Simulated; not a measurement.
**One crystal, many levels of theory: CdGa2Se4 (I-4)**

Aim: the gap of CdGa2Se4 (I-4) at several levels of theory on one structure, with the time that each takes.

Program: an electronic-structure code. Level of theory: density functionals, hybrids and G0W0, plane waves, PAW. Results are calculated unless marked as measured.

Most raw output is cut from this account.

In doubt: masses and optical values from hybrid runs of this build are listed as unsure (step 6), which bears on the screening that GW takes from such a start.

**1. Starting point**

Symmetry: I-4, No. 82, tetragonal system. The conventional cell has a = 5.743 Å, b = 5.743 Å, c = 10.730 Å, α = 90.00°, β = 90.00°, γ = 90.00°. Nearest to Cd lie 4 Se at 2.62 Å. Ga has 4 Se at 2.41 Å nearest. Nearest to Ga lie 4 Se at 2.41 Å. Se has 2 Ga at 2.41 Å and 1 Cd at 2.62 Å nearest. Farther neighbours and most contacts between anions are not listed.

Structure file:

```cif
data_structure
_symmetry_space_group_name_H-M 'P 1'
_symmetry_Int_Tables_number 1
_cell_length_a 6.7286
_cell_length_b 6.7286
_cell_length_c 6.7286
_cell_angle_alpha 129.476
_cell_angle_beta 129.476
_cell_angle_gamma 74.246
_cell_volume 176.95
loop_
_atom_site_label
_atom_site_type_symbol
_atom_site_fract_x
_atom_site_fract_y
_atom_site_fract_z
_atom_site_occupancy
Cd1 Cd 0.00000 0.00000 0.00000 1
Ga2 Ga 0.75000 0.25000 0.50000 1
Ga3 Ga 0.50000 0.50000 0.00000 1
Se4 Se 0.39682 0.41272 0.53212 1
Se5 Se 0.58728 0.11940 0.98410 1
Se6 Se 0.88060 0.86470 0.46788 1
Se7 Se 0.13530 0.60318 0.01590 1
```

Geometry: measured cell, ions relaxed with LDA. The runs that relaxed it are not among those shown.

The logs state that the PAW files were generated under PBE.

**2. LDA on the 6×6×6 mesh**

Levels along a band path and on the mesh show where this functional puts the band edges.

This step: DFT, LDA, plane waves, PAW; PAW set soft_1.

Contents of input.yaml:

```yaml
crystal:
  lattice:
    - [-2.8715, 2.8715, 5.365]
    - [2.8715, -2.8715, 5.365]
    - [2.8715, 2.8715, -5.365]
  atoms:
    - { symbol: Cd, position: [0.0, 0.0, 0.0] }
    - { symbol: Ga, position: [0.75, 0.25, 0.5] }
    - { symbol: Ga, position: [0.5, 0.5, 0.0] }
    - { symbol: Se, position: [0.3968223944, 0.4127217193, 0.5321185268] }
    - { symbol: Se, position: [0.5872782807, 0.1193968075, -0.0158993249] }
    - { symbol: Se, position: [0.8806031925, 0.8647038676, 0.4678814732] }
    - { symbol: Se, position: [0.1352961324, 0.6031776056, 1.0158993249] }
kpoints:
  mp_grid: { grid: [6, 6, 6] }
  band_path:
    path:
      - [[0.0, 0.0, 0.0], [0.0, 0.0, 0.5], [0.25, 0.25, 0.25], [0.0, 0.5, 0.0], [0.0, 0.0, 0.0], [0.5, 0.5, -0.5], [0.32161734, 0.67838266, -0.32161734]]
      - [[-0.32161734, 0.32161734, 0.32161734], [0.0, 0.0, 0.0]]
      - [[0.0, 0.0, 0.5], [-0.14323468, 0.14323468, 0.5]]
      - [[0.5, 0.5, -0.14323468], [0.5, 0.5, -0.5]]
    npoints: 10
hamiltonian:
  xc: lda
  pseudopotentials: { kind: paw, paw: { folder: soft_1 }, xc_functional: pbe }
scf:
  occupations: { method: fermi_dirac, width: 0.02 }
  n_extra_bands: 6
output:
  eigenvalues: true
```

On the command line:

```console
dft run input.yaml --threads 24 --pin off --max-ram 82944MiB --backend cuda --events-out ev --progress --plain --runs-dir out --devices 1 --max-vram 78GiB
```

Wall time 1.8 s (1 × NVIDIA GB200 (shared by 2 runs) with 24 threads of Arm Neoverse V2, shared host); peak memory 0.98 GiB; 9.8 s of CPU time.

Numbers from this step:

```
filled bands         : 55
gap                  : 1.287 eV
valence top at       : Γ
conduction bottom at : Γ
least direct gap     : 1.287 eV
```

Over mesh and path the gap is 1.287 eV, direct, at k = Γ.

**3. LDA+SOC on the 6×6×6 mesh**

This run has two-component orbitals with spin-orbit coupling.

This step: DFT, LDA with spin-orbit coupling, plane waves, PAW; PAW set soft_1.

input.yaml, the sections that differ from step 2:

```yaml
kpoints:
  mp_grid: { grid: [6, 6, 6] }
  band_path:
    path:
      - [0.0, 0.0, 0.0]
      - [0.0, 0.0, 0.5]
      - [0.25, 0.25, 0.25]
      - [0.0, 0.5, 0.0]
      - [0.5, 0.5, -0.5]
      - [0.32161734, 0.67838266, -0.32161734]
      - [-0.32161734, 0.32161734, 0.32161734]
      - [-0.14323468, 0.14323468, 0.5]
    npoints: 1
hamiltonian:
  xc: lda
  pseudopotentials: { kind: paw_fr, paw: { folder: soft_1 }, xc_functional: pbe }
scf:
  occupations: { method: fermi_dirac, width: 0.02 }
  n_extra_bands: 12
magnetization:
  noncollinear: true
  spin_orbit: true
# crystal, output: as in step 2
```

Wall time 3.3 s (1 × NVIDIA GB200 (shared by 2 runs) with 24 threads); peak memory 1.4 GiB; 32 s of CPU time.

This step gave:

* gap: 1.150 eV
* valence top at: Γ
* conduction bottom at: Γ
* least direct gap: 1.150 eV

Over mesh and listed points the gap is 1.150 eV, direct, at k = Γ. LDA+SOC against LDA: 1.150 − 1.287 = −0.137 eV, with the same mesh, set of files (read in its fully relativistic form for the spin-orbit run) and cutoff, and both edges at the same k points. The spin-orbit run sees mesh and listed points alone, so its gap is an upper bound: the coupling can move an edge off these points, the more so as this crystal has no centre of inversion, and the change over the zone, its sign included where it is small, is not known.

**4. HSE06 on the 4×4×4 mesh**

HSE06 mixes in a quarter of exact exchange at short range.

This step: DFT, HSE06, plane waves, PAW; PAW set soft_1.

input.yaml: that of step 3 with these lines changed.

```diff
@@ -14,3 +14,3 @@
 kpoints:
-  mp_grid: { grid: [6, 6, 6] }
+  mp_grid: { grid: [4, 4, 4] }
   band_path:
@@ -27,10 +27,7 @@
 hamiltonian:
-  xc: lda
-  pseudopotentials: { kind: paw_fr, paw: { folder: soft_1 }, xc_functional: pbe }
+  xc: hse06
+  pseudopotentials: { kind: paw, paw: { folder: soft_1 } }
 scf:
-  occupations: { method: fermi_dirac, width: 0.02 }
-  n_extra_bands: 12
-magnetization:
-  noncollinear: true
-  spin_orbit: true
+  occupations: { method: fixed }
+  n_extra_bands: 6
 output:
```

Elapsed: 9.9 s, on 1 × NVIDIA GB200 (shared by 2 runs) with 24 threads; peak memory 1.5 GiB.

Numbers from this step:

- gap: 2.460 eV
- valence top at: Γ
- conduction bottom at: Γ
- least direct gap: 2.460 eV
- exact-exchange fraction: 0.25

Over mesh and listed points the gap is 2.460 eV, direct, at k = Γ. HSE06 against LDA: 2.460 − 1.287 = +1.173 eV. The runs also differ in mesh (6×6×6 and 4×4×4), so how much of this comes from the functional alone is not known.

**5. G0W0@LDA, 4×4×4 mesh, 970 empty bands, screening to 180 eV, PAW set soft_1 files**

G0W0 replaces the xc potential by a self-energy built once from the orbitals of the start. Levels are corrected in the window of bands that the input names, at points of the mesh.

This step: G0W0 on LDA, plane waves, PAW; PAW set soft_1.

Contents of input.yaml:

```yaml
crystal:
  lattice:
    - [-2.8715, 2.8715, 5.365]
    - [2.8715, -2.8715, 5.365]
    - [2.8715, 2.8715, -5.365]
  atoms:
    - { symbol: Cd, position: [0.0, 0.0, 0.0] }
    - { symbol: Ga, position: [0.75, 0.25, 0.5] }
    - { symbol: Ga, position: [0.5, 0.5, 0.0] }
    - { symbol: Se, position: [0.3968223944, 0.4127217193, 0.5321185268] }
    - { symbol: Se, position: [0.5872782807, 0.1193968075, -0.0158993249] }
    - { symbol: Se, position: [0.8806031925, 0.8647038676, 0.4678814732] }
    - { symbol: Se, position: [0.1352961324, 0.6031776056, 1.0158993249] }
kpoints:
  mp_grid: { grid: [4, 4, 4] }
hamiltonian:
  xc: lda
  pseudopotentials: { kind: paw, paw: { folder: soft_1 }, xc_functional: pbe }
scf:
  occupations: { method: fixed }
gw:
  n_empty_bands: 970
  ecut_chi: 180.0
  qp_bands: [v2, c2]
  qp_kpoints: band_edges
  screening: { model: contour_deformation }
```

It took 1.9 min on 1 × NVIDIA GB200 (shared by 2 runs) with 24 threads; peak memory 4.6 GiB.

This step gave:

- bands summed: 1025
- RPA ε∞ on this mesh (eigenvalues): 7.954, 8.291, 8.291
- plane waves in the screening matrix: 975
- G0W0 gap over the corrected points: 2.353 eV
- k of the valence top: 0, 0, 0
- k of the conduction bottom: 0, 0, 0
- starting gap on the mesh: 1.287 eV
- Z at the valence top: 0.7569
- Z at the conduction bottom: 0.7854
- least direct G0W0 gap over the corrected points: 2.353 eV

Over 12 of 14 irreducible mesh points the G0W0 gap is 2.353 eV, direct, at k = Γ. The LDA gap of this run on the mesh is 1.287 eV. The two states that bound the G0W0 gap lie that far apart at the start, so the correction of the gap is 2.353 − 1.287 = +1.066 eV.

**6. G0W0@HSE06, 4×4×4 mesh, 450 empty bands, screening to 108 eV, PAW set soft_1 files**

This step: G0W0 on HSE06, plane waves, PAW; PAW set soft_1.

input.yaml: that of step 5 with these lines changed.

```diff
@@ -16,4 +16,4 @@
 hamiltonian:
-  xc: lda
-  pseudopotentials: { kind: paw, paw: { folder: soft_1 }, xc_functional: pbe }
+  xc: hse06
+  pseudopotentials: { kind: paw, paw: { folder: soft_1 } }
 scf:
@@ -21,4 +21,4 @@
 gw:
-  n_empty_bands: 970
-  ecut_chi: 180.0
+  n_empty_bands: 450
+  ecut_chi: 108
   qp_bands: [v2, c2]
```

It took 53 s on 1 × NVIDIA GB200 (shared by 2 runs) with 24 threads; peak memory 2.7 GiB; 2.5 min of CPU time.

Numbers from this step:

```
bands summed                                    : 505
RPA ε∞ on this mesh (eigenvalues)               : 5.482, 5.492, 5.492
plane waves in the screening matrix             : 437
G0W0 gap over the corrected points              : 2.943 eV
k of the valence top                            : 0, 0, 0
k of the conduction bottom                      : 0, 0, 0
starting gap on the mesh                        : 2.460 eV
Z at the valence top                            : 0.7936
Z at the conduction bottom                      : 0.8187
least direct G0W0 gap over the corrected points : 2.943 eV
```

Over 12 of 14 irreducible mesh points the G0W0 gap is 2.943 eV, direct, at k = Γ. The HSE06 gap of this run on the mesh is 2.460 eV. The two states that bound the G0W0 gap lie that far apart at the start, so the correction of the gap is 2.943 − 2.460 = +0.483 eV. G0W0@HSE06 against G0W0@LDA with 505 bands (a further run, in the table below): 2.943 − 2.346 = +0.597 eV, with the same mesh, files and cutoffs, and both edges at the same k points.

**7. Gap and time by level**

Each gap is the least one over the points named; times are wall times on shared hosts, not benchmarks. A G0W0 time includes the run's own self-consistent start. Runs with listed points see these and the mesh alone, so an edge that moves elsewhere is missed. Rows marked * are further runs, not shown as steps, whose inputs differ from the G0W0 step on the same start in the columns given; solver thresholds can differ too.

```
     level   mesh       files, cutoff  bands summed, screening                            points  gap (eV)  valence top  conduction bottom  least direct gap (eV)     time
       LDA  6×6×6  soft_1 PAW, 420 eV                        -                     mesh and path     1.287            Γ                  Γ                  1.287    1.8 s
   LDA+SOC  6×6×6  soft_1 PAW, 420 eV                        -            mesh and listed points     1.150            Γ                  Γ                  1.150    3.3 s
     HSE06  4×4×4  soft_1 PAW, 420 eV                        -            mesh and listed points     2.460            Γ                  Γ                  2.460    9.9 s
 G0W0@LDA*  4×4×4  soft_1 PAW, 420 eV               214, 54 eV  12 of 14 irreducible mesh points     2.283            Γ                  Γ                  2.283    8.5 s
 G0W0@LDA*  4×4×4  soft_1 PAW, 420 eV              505, 108 eV  12 of 14 irreducible mesh points     2.346            Γ                  Γ                  2.346     26 s
  G0W0@LDA  4×4×4  soft_1 PAW, 420 eV             1025, 180 eV  12 of 14 irreducible mesh points     2.353            Γ                  Γ                  2.353  1.9 min
G0W0@HSE06  4×4×4  soft_1 PAW, 420 eV              505, 108 eV  12 of 14 irreducible mesh points     2.943            Γ                  Γ                  2.943     53 s
```

**8. What came out**

| Item | Value |
| --- | --- |
| LDA, over mesh and path | 1.287 eV |
| LDA+SOC, over mesh and listed points | 1.150 eV |
| HSE06, over mesh and listed points | 2.460 eV |
| G0W0@LDA (1025 bands, 4×4×4), over 12 of 14 irreducible mesh points | 2.353 eV |
| G0W0@HSE06, over 12 of 14 irreducible mesh points | 2.943 eV |
| known limits | finite bands, screening cutoff and k mesh; no spin-orbit coupling in G0W0; d shells not analysed |

In words: The rows run from 1.150 eV (LDA+SOC) to 2.943 eV (G0W0@HSE06). They differ in mesh, bands and screening cutoff of G0W0 and the points over which the gap was sought as well as in level, so only pairs that share these are like for like. LDA+SOC against LDA: 1.150 − 1.287 = −0.137 eV, with the same mesh, set of files (read in its fully relativistic form for the spin-orbit run) and cutoff, and both edges at the same k points. The spin-orbit run sees mesh and listed points alone, so its gap is an upper bound: the coupling can move an edge off these points, the more so as this crystal has no centre of inversion, and the change over the zone, its sign included where it is small, is not known. G0W0@HSE06 against G0W0@LDA with 505 bands: 2.943 − 2.346 = +0.597 eV, with the same mesh, files and cutoffs, and both edges at the same k points. G0W0@LDA (1025 bands, 4×4×4) moves the gap of its own start on the mesh by 2.353 − 1.287 = +1.066 eV, between the same two levels. Both edges that LDA shows over mesh and path lie at k points where levels were corrected. Levels at other points were not corrected, so a lower G0W0 gap elsewhere in the zone is not ruled out. G0W0@HSE06 moves the gap of its own start on the mesh by 2.943 − 2.460 = +0.483 eV, between the same two levels. Both edges that HSE06 shows over mesh and listed points lie at k points where levels were corrected. Levels at other points were not corrected, so a lower G0W0 gap elsewhere in the zone is not ruled out. What spin-orbit coupling does to the G0W0 levels was not computed, so no sum with the G0W0 gap is formed. For G0W0@LDA: from 214 bands and 54 eV to 1025 bands and 180 eV the gap moves by 2.353 − 2.283 = +0.070 eV (rung by rung 2.283, 2.346, 2.353 eV); bands and screening cutoff rise together, so their parts are not told apart. A line in one over the bands through the two highest rungs gives 2.353 + (2.353 − 2.346) × 505 / (1025 − 505) = 2.360 eV, and through the pair below 2.346 + (2.346 − 2.283) × 214 / (505 − 214) = 2.392 eV. From the gaps as printed the two differ by 0.032 eV, at the edge of the 0.030 eV asked, so no limit is taken and it is not known. The other G0W0 rows are shown at one basis each (505 bands), so their distance from the limit is not known here. The G0W0 runs are scalar-relativistic. One-shot GW is known to converge slowly in bands for compounds with shallow d shells. The cell holds Cd and Ga; the filling of the d shell and its place against the gap were not analysed here. No pair of G0W0 runs that differ in the mesh alone is shown (4×4×4 is a supercell whose nearest images lie 23 Å apart), so the error from the mesh is not known here. G0W0 is shown with one set of atomic data (soft_1 PAW), so the error from the files is not known here.

[Paths, hosts, dates, memory and timing lines, banners, echoed tables and standing remarks are left out of the program output.]

[Logs are printed without paths, hosts, clocks, repeated set-up lines and the standing remarks that a program may print on its own settings, such as how far it seeks lower states.]

[Runs of the session that timed out or met a known fault of the program may be left out.]

[Cells called generated may have been cut or substituted from an entry of the Crystallography Open Database or the Materials Project.]

[Hosts, paths, dates, database ids (printed as entryN), source tags and the programs' standing remarks are cut or masked in the printed files.]

[Where an RPA ε∞ is given, it is that of the G0W0 mesh and is not shown converged in it. Names of k-points follow the symmetry that the program found, which can be lower than the space group named. Band edges on a path are those of the sampled points; other points can move an edge, and change direct to indirect where valleys lie close.]

[Hybrid gaps are those of their k-mesh and are not shown converged in it.]
